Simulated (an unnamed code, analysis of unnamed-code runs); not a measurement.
# Does the charge change how O moves in LaScO3 (Pnma)?

Aim: compare the barrier of one jump in LaScO3 (Pnma) across charge states. The case: V_O hop (2.9 Å), in a cell of 40 host atoms with 1 O taken out.

Method: migration barriers of one hop by charge state from climbing-image bands, PBE; no image-charge correction, which largely cancels along a path, in analysis of the unnamed code runs 0.2.0.

## Step 1: The starting structure

The cell holds 39 atoms: 8 La, 8 Sc and 23 O. Its edges and angles: a = 9.939 Å, b = 8.156 Å, c = 10.018 Å, α = 65.4°, β = 48.2°, γ = 66.4°. It derives from LaScO3 (space group Pnma). Nearest the centre at fractional (0.316, 0.086, 0.032): O36 at 1.47 Å, Sc14 at 1.52 Å, La5 at 2.17 Å, La1 at 2.55 Å, O38 at 2.62 Å, O31 at 2.62 Å, O26 at 2.70 Å, Sc11 at 2.97 Å.

Coordinates:

```xyz
39
Lattice="0.0000 8.1438 5.6979 5.8350 0.0000 5.6979 5.8350 8.1438 0.0000" Properties=species:S:1:pos:R:3 pbc="T T T"
La    5.5683    2.0360    5.7653
La    5.5683   10.1798    5.7653
La    3.1842    6.1079    2.9164
La    9.0191   14.2517    8.6143
La    2.6508    2.0360    2.7815
La    8.4858   10.1798    8.4794
La    6.1017    6.1079    5.6304
La    6.1017   14.2517    5.6304
Sc    8.7525    8.1438    5.6979
Sc    2.9175    8.1438    5.6979
Sc    5.8350    8.1438    2.8489
Sc    5.8350    8.1438    8.5468
Sc    5.8350    4.0719    2.8489
Sc    0.0000    4.0719    2.8489
Sc    2.9175    4.0719    0.0000
Sc    2.9175    4.0719    5.6979
O     8.9568   10.1798    5.1217
O     3.1218   10.1798    5.1217
O     5.6307    6.1079    2.2728
O     5.6307    6.1079    7.9707
O     6.0393   10.1798    9.1230
O     8.5481    6.1079    6.2741
O     2.7132    6.1079    6.2741
O     7.5660    7.7053    4.0086
O     1.7310    7.7053    4.0086
O     1.1864    0.4385    1.1597
O     7.0214    8.5823    6.8576
O     4.6485    4.5104    4.5382
O     4.6485   12.6542    4.5382
O     4.1039    3.6334    1.6893
O     9.9389   11.7773    7.3872
O     9.9389    8.5823    7.3872
O     4.1039    8.5823    7.3872
O     4.6485    7.7053    4.5382
O    10.4835   15.8492   10.2361
O     7.0214    3.6334    6.8576
O     7.0214   11.7773    6.8576
O     1.7310    4.5104    4.0086
O     7.5660   12.6542    9.7065
```

The cell's shortest repeat is 8.2 Å.

## Step 2: The bands

Climbing-image bands with the unnamed code at one point at (¼, ¼, ¼), on 4 threads of Arm Neoverse V1, shared host:

```csv
charge,moment (μB),images,iterations,energies along the band (eV),time
+2,0,3,12,"0.00, 0.30, 0.56, 0.24, 0.13",4.1 min
0,0,3,11,"0.00, 0.57, 1.49, 0.29, -0.32",4 min
```

## Step 3: Barriers and rates

Arrhenius rates with an assumed prefactor of 1e13 per second. The hop rate by temperature:

```csv
temperature (K),charge +2 (1/s),charge +0 (1/s)
200,0.0916,2.7e-25
300,4377,9.1e-13
400,9.6e5,1.7e-6
600,2.1e8,3.01
800,3.1e9,4064
1000,1.6e10,3.1e5
```

## Step 4: Summary of results

| Quantity | Value |
| --- | --- |
| barrier at charge plus 2 | 0.56 eV |
| barrier at charge 0 | 1.49 eV |

What this shows: The barrier is lowest at charge +2 (0.56 eV) and highest at 0 (1.49 eV). No image-charge correction is applied. The order of the top as a saddle was not checked for all atoms, so a bent path could be lower. What this leaves open: one k-point off the zone centre stands for the whole zone; periodic copies of the defect are only 8.2 Å apart; spin–orbit coupling, which can matter with heavy atoms, is left out.

[Logs are printed without paths, hosts, clocks, repeated set-up lines and the standing remarks that a program may print on its own settings, such as how far it seeks lower states.]

[Hosts, paths, dates, database ids (printed as entryN), source tags and the programs' standing remarks are cut or masked in the printed files.]
